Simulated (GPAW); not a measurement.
Consider Al2ZnSe4 (I-4).

```cif
data_structure
_symmetry_space_group_name_H-M 'P 1'
_symmetry_Int_Tables_number 1
_cell_length_a 6.6966
_cell_length_b 6.6966
_cell_length_c 6.6966
_cell_angle_alpha 131.479
_cell_angle_beta 131.479
_cell_angle_gamma 71.052
_cell_volume 165.04
loop_
_atom_site_label
_atom_site_type_symbol
_atom_site_fract_x
_atom_site_fract_y
_atom_site_fract_z
_atom_site_occupancy
Se1 Se 0.13000 0.62000 0.01000 1
Se2 Se 0.88000 0.87000 0.49000 1
Se3 Se 0.61000 0.12000 0.99000 1
Se4 Se 0.38000 0.39000 0.51000 1
Zn5 Zn 0.00000 0.00000 0.00000 1
Al6 Al 0.50000 0.50000 0.00000 1
Al7 Al 0.75000 0.25000 0.50000 1
```

Absorber: atom 1, with 2 Al at 2.38 Å and 1 Zn at 2.44 Å (distorted pyramidal, site symmetry 1). Method: GPAW, LDA, full core hole (charged cell), 14-atom cell with 6.7 Å between holes, 2×2×2 k points, dipole transitions, Gaussian full width 2.33 eV up to 4 eV, rising linearly to 3.5 eV at 25 eV.

Predict the near-edge structure at the Se K edge.

Main maxima up to 30 eV above the zero (height): 3.0 eV (1.50), 9.6 eV (1.08), 18.4 eV (1.15) and 27.4 eV (1.02). A K edge sees empty p states on the absorber. 

The Se K spectrum (energy from the lowest empty level; intensity scaled to a mean of 1 over the first 20 eV; polarised curves are means over the symmetry-equivalent atoms):

```tsv
E (eV)	isotropic	ε ⊥ c	ε ∥ c
-2.0	0.00	0.00	0.01
-1.0	0.05	0.05	0.06
0.0	0.28	0.29	0.28
1.0	0.81	0.84	0.76
2.0	1.32	1.33	1.31
3.0	1.50	1.47	1.57
4.0	1.34	1.34	1.33
5.0	1.13	1.16	1.05
6.0	1.07	1.06	1.07
7.0	1.03	0.97	1.14
8.0	1.00	0.98	1.05
9.0	1.05	1.08	1.00
10.0	1.07	1.10	1.01
11.0	0.90	0.93	0.86
12.0	0.72	0.74	0.68
13.0	0.70	0.69	0.72
14.0	0.75	0.71	0.85
15.0	0.78	0.74	0.85
16.0	0.83	0.84	0.82
17.0	0.99	1.03	0.91
18.0	1.14	1.19	1.04
19.0	1.12	1.15	1.04
20.0	0.97	0.98	0.94
21.0	0.83	0.81	0.89
22.0	0.78	0.71	0.92
23.0	0.78	0.70	0.94
24.0	0.79	0.74	0.87
25.0	0.84	0.87	0.79
26.0	0.94	1.03	0.77
27.0	1.02	1.11	0.84
28.0	1.01	1.05	0.92
29.0	0.92	0.91	0.93
30.0	0.79	0.75	0.88
31.0	0.69	0.63	0.81
32.0	0.64	0.58	0.77
```

The script folds with a Gaussian, whereas the core hole's own line is a Lorentzian, so the onset is too steep and the first peak too high. The mesh is coarse (0.50 Å⁻¹ between points), so small maxima may be mesh ripples. Lifetime broadening is put in by hand, and intensities beyond about 20 eV depend on it and on the partial waves; weight that the partial waves miss at high energy is lost. The structure is a published determination, not relaxed.

Run times and hardware (GPAW, LDA, Al2ZnSe4, cutoff 430 eV), all on 4 MPI ranks of Arm Neoverse V2, shared host:

| run | atoms | k-mesh | spectrum's k-mesh | empty bands | core hole | wall time |
| --- | --- | --- | --- | --- | --- | --- |
| SCF | 7 | 4×4×4 | – | – | – | 29 s |
| core-level spectrum | 14 | 2×2×2 | 2×2×2 | 199 | FCH | 2.3 min |

[Banner, clock and machine lines of the logs are left out without a mark of their own.]

[Logs are printed without paths, hosts, clocks, repeated set-up lines and the standing remarks that a program may print on its own settings, such as how far it seeks lower states.]

[Hosts, paths, dates, database ids (printed as entryN), source tags and the programs' standing remarks are cut or masked in the printed files.]

[Lists of maxima count a maximum above −3 eV only where it reaches 4 % of the highest in the window and stands out from its surroundings by 2 % of it (1.5 % where it reaches 55 %); shoulders and weaker maxima are passed over, and of the rest the first, up to two pre-edge ones and the few strongest are named.]
